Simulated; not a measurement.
# Electron–phonon scattering in GePd (Pnma), part 3 of 4

Question: is the lattice of GePd (Pnma) stable, and if so, what are its coupling constant and resistivity?

DFT LDA, scalar-relativistic, plane waves, PAW; PAW set soft_1.

So far. Step 3 (Relaxation): The largest force is now 0.0037 eV/Å and the largest stress component 0.020 GPa. Step 4 (Relaxing tightly for phonons): The largest force is now 3.5e-4 eV/Å and the largest stress component 0.0034 GPa, small enough for phonons. The relaxed cell has a, b, c = 5.689, 3.530, 6.151 Å (conventional setting).

## (5) Resistivity: q 2×2×1, k 4×4×3, scattering 8×8×8

The cheapest meshes give a first estimate and the cost of a run.

input.yaml

```yaml
crystal:
  lattice:
    - [5.6892133199, 0.0, 0.0]
    - [0.0, 3.5298161034, 0.0]
    - [0.0, 0.0, 6.1509037958]
  atoms:
    - { symbol: Ge, position: [0.8145565329, 0.75, 0.580282029] }
    - { symbol: Ge, position: [0.1854434671, 0.25, 0.419717971] }
    - { symbol: Ge, position: [0.6854434671, 0.25, 0.080282029] }
    - { symbol: Ge, position: [0.3145565329, 0.75, 0.919717971] }
    - { symbol: Pd, position: [0.9947694176, 0.75, 0.189443316] }
    - { symbol: Pd, position: [0.0052305824, 0.25, 0.810556684] }
    - { symbol: Pd, position: [0.5052305824, 0.25, 0.689443316] }
    - { symbol: Pd, position: [0.4947694176, 0.75, 0.310556684] }
kpoints:
  mp_grid: { grid: [4, 4, 3] }
hamiltonian:
  xc: lda
  pseudopotentials: { kind: paw, paw: { folder: soft_1 }, xc_functional: pbe }
scf:
  occupations: { method: methfessel_paxton, width: 0.2 }
output:
  eigenvalues: true
phonons:
  method: dfpt
  qmesh: [2, 2, 1]
  temperatures: { t_max: 1000, t_step: 50 }
  qpath:
    path:
      - [[0.0, 0.0, 0.0], [0.5, 0.0, 0.0], [0.5, 0.5, 0.0], [0.0, 0.5, 0.0], [0.0, 0.0, 0.0], [0.0, 0.0, 0.5], [0.5, 0.0, 0.5], [0.5, 0.5, 0.5], [0.0, 0.5, 0.5], [0.0, 0.0, 0.5]]
      - [[0.5, 0.0, 0.0], [0.5, 0.0, 0.5]]
      - [[0.0, 0.5, 0.0], [0.0, 0.5, 0.5]]
      - [[0.5, 0.5, 0.0], [0.5, 0.5, 0.5]]
    npoints: 10
  electrical_resistivity:
    mesh: [8, 8, 8]
    temperatures: [20.0, 50.0, 80.0, 100.0, 150.0, 200.0, 273.0, 300.0, 400.0, 500.0, 600.0, 800.0]
  superconductivity: { mesh: [8, 8, 8], eliashberg_equations: false }
  electron_occupations: "off"
```

The run is started by

```sh
dft run input.yaml --threads 4 --pin off --max-ram 20480MiB --backend cpu --events-out ev --progress --plain --runs-dir out
```

Numbers of over 12 decimals in the logs are rounded to 6 here.

Output:

```text
[...]
Crystal: 8 atoms, lattice volume = 123.522 Å³
Basis set: ecut = 420 eV, 2417 PW (Γ), exchange–correlation on 80×48×96 points (8 copies of the dense FFT grid, shifted against one another)
Bands: 77, of which v1, the nominal top of the filled ones, is band 64 counted from 1 (63 counted from 0)
Symmetry: 8 space group operations
k-points: 18 of 48
[...]
SCF iter   1: F=—  HF=-44260.600788 eV  |F-HF|=—  |Δ(HF+E_count)|=         —  Δρ=2.16e-1  dr2=8.13e1  ethr=3.10e-3  ⟨swp⟩=5.3  Hψ=5029  notcnv=0
[...]
SCF iter  12: F=-44245.534188 eV  HF=-44245.534188 eV  |F-HF|=0.00e0  |Δ(HF+E_count)|=  7.28e-12  S|Δr|=    0.00e0  Δρ=2.72e-8  dr2=7.29e-13  ethr=1.00e-12  ⟨swp⟩=5.0  Hψ=5286  notcnv=0
SCF 1 converged in 12 iterations: F = -44245.534188 eV  dr2 = 7.29e-13
[...]
phonons: the bands overlap, so this run is a metal and interpolates without the dipole-dipole term. If the crystal is really an insulator or semiconductor, its LO-TO splitting is missing
NSCF: frozen V_eff on 18 k-points
[...]
DFPT response loops at q = (0, 0, 0) (fractional): preconditioner auto → Kerker (q_TF=auto, 2.745 Å⁻¹) (partly filled bands, converged f_vac=0.000); β = 1.00, the filter's whole step (`scf.mixing.beta` (0.50) is not read by the response loops under this deck's `scf.mixing.preconditioner`; to damp them name `kerker` or `kerker_dos`, under which they read `scf.mixing.beta`, and type it under 1.00, their step now; both keys bind the ground state too); Anderson in place of MSR1; while a model of the screening serves, it and β = 1 on shorter waves in the place of filter and β
[...]
SCF iter   1: F=—  HF=-44260.600788 eV  |F-HF|=—  |Δ(HF+E_count)|=         —  Δρ=2.16e-1  dr2=8.13e1  ethr=3.10e-3  ⟨swp⟩=5.3  Hψ=5029  notcnv=0
[...]
SCF iter  12: F=-44245.534188 eV  HF=-44245.534188 eV  |F-HF|=0.00e0  |Δ(HF+E_count)|=  7.28e-12  S|Δr|=    0.00e0  Δρ=2.73e-8  dr2=7.30e-13  ethr=1.00e-12  ⟨swp⟩=2.2  Hψ=2647  notcnv=0
SCF 2 converged in 12 iterations: F = -44245.534188 eV  dr2 = 7.30e-13
[...]
SCF converged after 12 iterations
Stability not checked: this state was not tested for a lower state beside it, because cold or Methfessel-Paxton smearing, or corrected tetrahedra, fill the levels in a way that the test cannot read (fill_not_monotonic; see scf.lower_state_search)
Free energy (F): -44245.534188 eV
[...]
Internal energy: -44245.540505 eV  (E = F + TS)
E sigma→0 (E₀):  -44245.535767 eV
Entropy (-TS):   0.006316 eV (0.790 meV/atom)
Fermi energy:    16.660671 eV
Step filling:    the computed levels leave a gap of 0.2105 eV = 1.1 smearing widths at the electron count; against every level under it full and every level over it empty, smearing changes F+E_penalty+E_count by +5.967 meV and its σ→0 estimate by +4.388 meV
[...]
--- Band table (eV; the first three rows and the last of 18) ---
  k-point 0: bands = [... 60 lower, 14.3624, 15.0589, 15.3191, 16.0518, 17.1076, 17.5514, 20.3641, 20.4234, ... 9 higher]
  k-point 1: bands = [... 60 lower, 14.3819, 14.8458, 15.5687, 17.1643, 17.2781, 18.0373, 19.0032, 19.6817, ... 9 higher]
  k-point 2: bands = [... 60 lower, 14.2875, 15.2385, 15.7239, 15.9140, 17.1222, 17.6428, 17.9219, 18.0495, ... 9 higher]
  k-point 17: bands = [... 60 lower, 14.3043, 14.3043, 14.3043, 14.3043, 18.3220, 18.3220, 18.3220, 18.3220, ... 9 higher]
--- Phonons (Γ-DFPT): 6 representative perturbations + reference (Σ response iterations 44) ---
  ASR residual: 2.012e-5 → 0.000e0 eV/Å²; symmetrization residual: 9.868e-8 eV/Å²
  ASR residual per site (eV/Å²): 7.34e-6 7.34e-6 7.34e-6 7.34e-6 2.01e-5 2.01e-5 2.01e-5 2.01e-5
  Γ frequencies (cm⁻¹): 0.00 0.00 0.00 87.08 100.51 114.37 115.78 119.02 126.65 127.88 140.82 163.03 165.10 171.74 172.92 174.39 179.82 189.04 199.71 202.57 223.20 233.81 234.04 247.01
--- Phonons (arbitrary-q DFPT): 4 irreducible q on the 2×2×1 mesh ---
  q = [0.0000, 0.0000, 0.0000] (star 1, of the zone-centre solve; hermiticity 2.15e-8, symmetrization 2.48e-13): -0.00 0.00 0.00 87.08 100.51 114.37 115.78 119.02 126.65 127.88 140.82 163.03 165.10 171.74 172.92 174.39 179.82 189.04 199.71 202.57 223.20 233.81 234.04 247.01
  q = [0.0000, -0.5000, 0.0000] (star 1, 6 solved perturbations in 126 linear systems a pass and spin channel, the states on 18 of 48 k-point pairs; hermiticity 1.54e-8, symmetrization 2.50e-13): 65.82 65.82 91.23 91.23 108.44 108.44 108.68 108.68 121.52 121.52 121.59 121.59 169.35 169.35 171.76 171.76 214.97 214.97 215.03 215.03 226.94 226.94 236.94 236.94
[...]
sum rule: each row above includes the acoustic sum rule's correction from the zone centre's row sums; it moved no ω² by more than (0.23 cm⁻¹)²
  mesh force constants: q→R imaginary residual 0.00e0; ASR residual 2.012e-5 → 0.000e0 eV/Å²; symmetrization residual 5.329e-15 eV/Å²
  interpolated dispersion: 124 rows × 24 modes
  density of states and harmonic sums: on the 12×18×10 q-mesh, interpolated from the force constants of a 2×2×1 supercell (no non-analytic term)
  largest difference from the sums on the solved wave vectors: F 1.77e-1 eV, S 2.42e-4 and C_V 6.45e-5 eV/K
  zero-point energy: 0.226100 eV/cell   skipped modes (ω ≤ 0): 3   left out of the sums: 5.79e-5 of the cell's modes: C_V's classical limit lies that fraction below 3 k_B per atom; for a crystal, a wire or a layer, F and S can be off by more, and a phonons.interpolated_qmesh denser along its periods is the remedy for the sampling
--- Electrical resistivity: potentials and phonons of a 2×2×1 supercell ---
  scattering by harmonic phonons alone, with no dipole-dipole term; scattering by other electrons, impurities, surfaces and spin disorder is left out, and so is spin–orbit coupling
  the resistivity is that of a variational response, whose dependence on the energy is improved iteratively
  at the Fermi level of each mesh (of a tensor a third of its trace):
           mesh   spin    states/(eV spin)  plasma energy (eV)         λ      λ_tr    ħω_log (meV)
          8×8×8                     1.0181              5.0270    0.3110    0.3441          13.129
          4×4×4                     1.0473              4.9688    0.3201    0.3557          13.246
  resistivity on the deck's mesh, µΩ·cm:
     T (K)       trace/3  mesh converged            xx            yy            zz    lowest order   relaxation time
     20.00     3.9746e-2              no     3.2650e-2     4.3659e-2     4.2929e-2       8.4693e-2         4.2223e-2
     50.00      1.0921e0              no     9.6387e-1      1.1642e0      1.1482e0        1.3466e0          1.0127e0
     80.00      2.8976e0              no      2.6695e0      2.9305e0      3.0928e0        3.1650e0          2.6612e0
    100.00      4.1510e0              no      3.8718e0      4.1286e0      4.4525e0        4.4103e0          3.8193e0
    150.00      7.1861e0              no      6.7910e0      7.0229e0      7.7443e0        7.4577e0          6.6414e0
    200.00      1.0094e1              no      9.5920e0      9.8024e0      1.0886e1        1.0414e1          9.3493e0
    273.00      1.4225e1              no      1.3587e1      1.3759e1      1.5328e1        1.4644e1          1.3196e1
    300.00      1.5736e1              no      1.5053e1      1.5208e1      1.6948e1        1.6196e1          1.4603e1
    400.00      2.1308e1              no      2.0482e1      2.0550e1      2.2892e1        2.1934e1          1.9789e1
    500.00      2.6879e1              no      2.5938e1      2.5897e1      2.8801e1        2.7688e1          2.4974e1
    600.00      3.2471e1              no      3.1439e1      3.1273e1      3.4701e1        3.3479e1          3.0181e1
    800.00      4.3741e1              no      4.2595e1      4.2133e1      4.6494e1        4.5180e1          4.0675e1
  mean free path at 20 K (of a tensor a third of its trace): 5232 nm by what each carries, 3934 by the Fermi surface alone
  Hall coefficient in a weak field at 20 K (a third of the trace): -2.011e-10 m³/C (how far it moves between the two finest meshes is not known); by each state's relaxation time: -2.104e-10 m³/C; by a constant relaxation time: -5.680e-11 m³/C
[...]
the resistivity times a path that all electrons share, by the Fermi surface of the deck's mesh alone (a third of the trace): 1.550e-15 Ω·m²
  not converged in the mesh (λ; λ_tr; the resistivity at 20 K by 16.32 %; the resistivity at 50 K by 14.61 %; the resistivity at 80 K by 15.55 %; the resistivity at 100 K by 16.01 %; the resistivity at 150 K by 16.48 %; the resistivity at 200 K by 16.54 %; the resistivity at 273 K by 16.36 %; the resistivity at 300 K by 16.25 %; the resistivity at 400 K by 15.71 %; the resistivity at 500 K by 15.01 %; the resistivity [...]
  vibrations of 4 cells: unjudged by the run; compare a larger repeat
  the changes of the potential over all sites missed a rigid shift's by 0.00 % (the site terms' by 0.02 %)
  between the force constants' wavevectors the phonons are obtained by Fourier interpolation alone: phonons.electron_occupations is off
--- Superconductivity: potentials and phonons of a 2×2×1 supercell ---
  pairing by harmonic phonons, in the closed forms alone; spin fluctuations are left out, and so is spin–orbit coupling
           mesh         λ    ħω_log (meV)  μ* declared at (meV)
          8×8×8    0.3110          13.129               15.493
          4×4×4    0.3201          13.246               15.504
  λ by the species' shares of the modes' patterns: Ge 0.1203, Pd 0.1907
  transition temperature on the deck's mesh (K), isotropic and anisotropic, restricted to the Fermi surface (FSR) and over the full bandwidth (FBW), and the last with the density of states resolved in a narrower window:
        μ*   McMillan   Allen–Dynes      iso. FSR      iso. FBW    aniso. FSR    aniso. FBW  narrow window
      0.08      0.228         0.230             -             -             -             -              -
      0.10      0.104         0.105             -             -             -             -              -
      0.12      0.038         0.038             -             -             -             -              -
      0.13      0.020         0.020             -             -             -             -              -
      0.14      0.010         0.010             -             -             -             -              -
      0.16      0.001         0.002             -             -             -             -              -
      0.20      0.000         0.000             -             -             -             -              -
  not judged without the Eliashberg equations: between neighbouring meshes, the two finest first, λ moves by 2.92 %
  vibrations of 4 cells: unjudged by the run; compare a larger repeat
[...]
```

It took 8.7 min on 4 threads of Arm Neoverse V2, shared host; peak memory 3.7 GiB; 32 min of CPU time.

Numbers from this step:

| Quantity | Value |
| --- | --- |
| zero point energy | 0.2261 eV/cell |
| share of imaginary modes in the plain interpolation between solved wavevectors | 0 |
| highest frequency, solved or plainly interpolated | 247.0 cm⁻¹ |
| Debye temperature (second moment) | 301 K |
| resistivity at 300 K | 15.74 μΩ cm, mean of the axes |
| coupling constant λ | 0.311 |
| density of states at the Fermi level | 1.018 states/eV a spin and cell |
| log mean phonon energy ħω_log | 13.13 meV |
| transport coupling constant λ_tr | 0.3533, 0.3702, 0.3087 (xx, yy, zz) |
| Drude plasma energy | 5.196, 5.275, 4.581 eV (xx, yy, zz) |
| resistivity times mean free path | 13.97, 14.15, 18.38 × 10⁻¹⁶ Ω m² (xx, yy, zz) |
| second-moment phonon energy ħω₂ | 15.49 meV |

The Eliashberg function α²F has structure finer than the step of the table below, so its rows give means over 1 meV, whole bins alone (the curve runs from 0.12 to 30.5 meV). Peaks (meV: height): α²F 8.3: 0.173, 9.9: 0.187, 12.6: 0.177, 14.0: 0.175, 15.7: 0.139, 17.1: 0.144, 20.9: 0.111; α²F tr 8.3: 0.221, 9.9: 0.228, 12.6: 0.194, 14.0: 0.199, 15.7: 0.150, 17.1: 0.158, 29.5: 0.108.

Eliashberg function α²F against phonon energy; means over each step:

```
phonon energy (meV)      α²F   α²F tr
                  1        0        0
                  2   1.4e-4   7.0e-5
                  3   7.8e-4   4.2e-4
                  4  0.00213  0.00130
                  5  0.00460  0.00324
                  6  0.00884  0.00712
                  7   0.0216   0.0221
                  8    0.142    0.183
                  9    0.131    0.160
                 10    0.149    0.177
                 11   0.0837   0.0931
                 12    0.148    0.162
                 13    0.139    0.153
                 14    0.154    0.175
                 15    0.120    0.135
                 16    0.116    0.123
                 17    0.128    0.141
                 18   0.0814   0.0899
                 19   0.0710   0.0748
                 20   0.0709   0.0703
                 21    0.100   0.0936
                 22   0.0517   0.0475
                 23   0.0386   0.0390
                 24   0.0520   0.0478
                 25   0.0619   0.0567
                 26   0.0680   0.0674
                 27   0.0671   0.0621
                 28   0.0772   0.0743
                 29   0.0911   0.0879
                 30   0.0413   0.0403
```

Resistivity, by row:

```
T (K)  ρ_xx (μΩ cm)     ρ_yy     ρ_zz  ρ by Ziman's lowest order, mean  ρ by relaxation times, mean  within 2 % of the coarser mesh
   20       0.03265  0.04366  0.04293                          0.08469                      0.04222                              no
   50        0.9639    1.164    1.148                            1.347                        1.013                              no
   80         2.669    2.931    3.093                            3.165                        2.661                              no
  100         3.872    4.129    4.453                             4.41                        3.819                              no
  150         6.791    7.023    7.744                            7.458                        6.641                              no
  200         9.592    9.802    10.89                            10.41                        9.349                              no
  273         13.59    13.76    15.33                            14.64                         13.2                              no
  300         15.05    15.21    16.95                             16.2                         14.6                              no
  400         20.48    20.55    22.89                            21.93                        19.79                              no
  500         25.94     25.9     28.8                            27.69                        24.97                              no
  600         31.44    31.27     34.7                            33.48                        30.18                              no
  800          42.6    42.13    46.49                            45.18                        40.68                              no
```

By its own test the run is not converged in the mesh. λ = 0.311 and 15.7 μΩ cm at 300 K. The run's own test puts 16 % between its two finest meshes on the component of the resistivity at 300 K that moves most, so it is not converged.

## (6) Coupling and resistivity: q 2×2×1, k 4×6×4, scattering 8×12×8

The next rung changes the k mesh of the density and its response; the scattering mesh, which samples the Fermi surface.

input.yaml: that of step 5 with these lines changed.

```diff
@@ -15,3 +15,3 @@
 kpoints:
-  mp_grid: { grid: [4, 4, 3] }
+  mp_grid: { grid: [4, 6, 4] }
 hamiltonian:
@@ -35,5 +35,4 @@
   electrical_resistivity:
-    mesh: [8, 8, 8]
+    mesh: [8, 12, 8]
     temperatures: [20.0, 50.0, 80.0, 100.0, 150.0, 200.0, 273.0, 300.0, 400.0, 500.0, 600.0, 800.0]
-  superconductivity: { mesh: [8, 8, 8], eliashberg_equations: false }
-  electron_occupations: "off"
+  superconductivity: { mesh: [8, 12, 8] }
```

Output:

```text
[...]
Crystal: 8 atoms, lattice volume = 123.522 Å³
Basis set: ecut = 420 eV, 2417 PW (Γ), exchange–correlation on 80×48×96 points (8 copies of the dense FFT grid, shifted against one another)
Bands: 77, of which v1, the nominal top of the filled ones, is band 64 counted from 1 (63 counted from 0)
Symmetry: 8 space group operations
k-points: 36 of 96
[...]
not converged in the mesh (λ): between neighbouring meshes, the two finest first, λ moves by 10.46 % and the anisotropic transition temperature over the full bandwidth at μ* = 0.13 by nothing (neither mesh has one); converged means that the two finest part by at most 2.00 % and 5.00 %
  vibrations of 4 cells: unjudged by the run; compare a larger repeat
[...]
[key lines of the parts left out:]
SCF converged after 13 iterations
Free energy (F): -44245.618786 eV
Fermi energy:    16.654837 eV
```

Wall time 12 min (4 threads); peak memory 2.1 GiB; 48 min of CPU time.

Numbers from this step:

```
zero point energy                                 : 0.2312 eV/cell
highest frequency, solved or plainly interpolated : 249.6 cm⁻¹
Debye temperature (second moment)                 : 306 K
resistivity at 300 K                              : 13.87 μΩ cm, mean of the axes
coupling constant λ                               : 0.2763
density of states at the Fermi level              : 1.016 states/eV a spin and cell
log mean phonon energy ħω_log                     : 14.27 meV
transport coupling constant λ_tr                  : 0.3194, 0.3208, 0.2751 (xx, yy, zz)
Drude plasma energy                               : 5.298, 5.356, 4.454 eV (xx, yy, zz)
resistivity times mean free path                  : 13.24, 14.18, 19.71 × 10⁻¹⁶ Ω m² (xx, yy, zz)
second-moment phonon energy ħω₂                   : 16.46 meV
```

The Eliashberg function α²F has structure finer than the step of the table below, so its rows give means over 1 meV, whole bins alone (the curve runs from 0.121 to 30.8 meV). Peaks (meV: height): α²F 9.3: 0.146, 10.8: 0.178, 13.2: 0.188, 14.9: 0.178, 16.1: 0.155, 17.3: 0.148, 27.0: 0.113; α²F tr 9.3: 0.192, 10.8: 0.234, 13.2: 0.205, 14.4: 0.203, 16.1: 0.166, 17.3: 0.163, 27.0: 0.115.

The Eliashberg function α²F by phonon energy; means over each step:

```
phonon energy (meV)      α²F   α²F tr
                  1        0        0
                  2   1.2e-4   5.7e-5
                  3   7.5e-4   3.9e-4
                  4  0.00188  0.00117
                  5  0.00363  0.00267
                  6  0.00653  0.00576
                  7   0.0122   0.0122
                  8   0.0261   0.0290
                  9    0.107    0.138
                 10    0.122    0.153
                 11    0.128    0.160
                 12   0.0939    0.106
                 13    0.165    0.183
                 14    0.128    0.146
                 15    0.147    0.161
                 16    0.131    0.139
                 17    0.120    0.131
                 18    0.106    0.117
                 19   0.0713   0.0757
                 20   0.0766   0.0768
                 21   0.0907   0.0865
                 22   0.0778   0.0703
                 23   0.0419   0.0414
                 24   0.0476   0.0459
                 25   0.0613   0.0572
                 26   0.0565   0.0534
                 27   0.0725   0.0701
                 28   0.0577   0.0539
                 29   0.0911   0.0881
                 30   0.0734   0.0706
```

Some states were left unconverged by the eigensolver. By its own test the run is not converged in the mesh. λ = 0.276 and 13.9 μΩ cm at 300 K, against 0.311 and 15.7 in the run with q 2×2×1, k 4×4×3, scattering 8×8×8 (-11.2 % and -11.9 %). N(E_F) moves by -0.2 % and the coupling-weighted phonon energy by +6.3 %; λ goes as N/ω², which would give -11.6 % if the matrix elements stayed. The run's own test puts 21 % between its two finest meshes on the component of the resistivity at 300 K that moves most, more than that change. By the run's own test λ moves by 10 % between its two finest scattering meshes.

(Part 3 of 4 ends here.)

[Logs are printed without paths, hosts, clocks, repeated set-up lines and the standing remarks that a program may print on its own settings, such as how far it seeks lower states.]

[Hosts, paths, dates, database ids (printed as entryN), source tags and the programs' standing remarks are cut or masked in the printed files.]
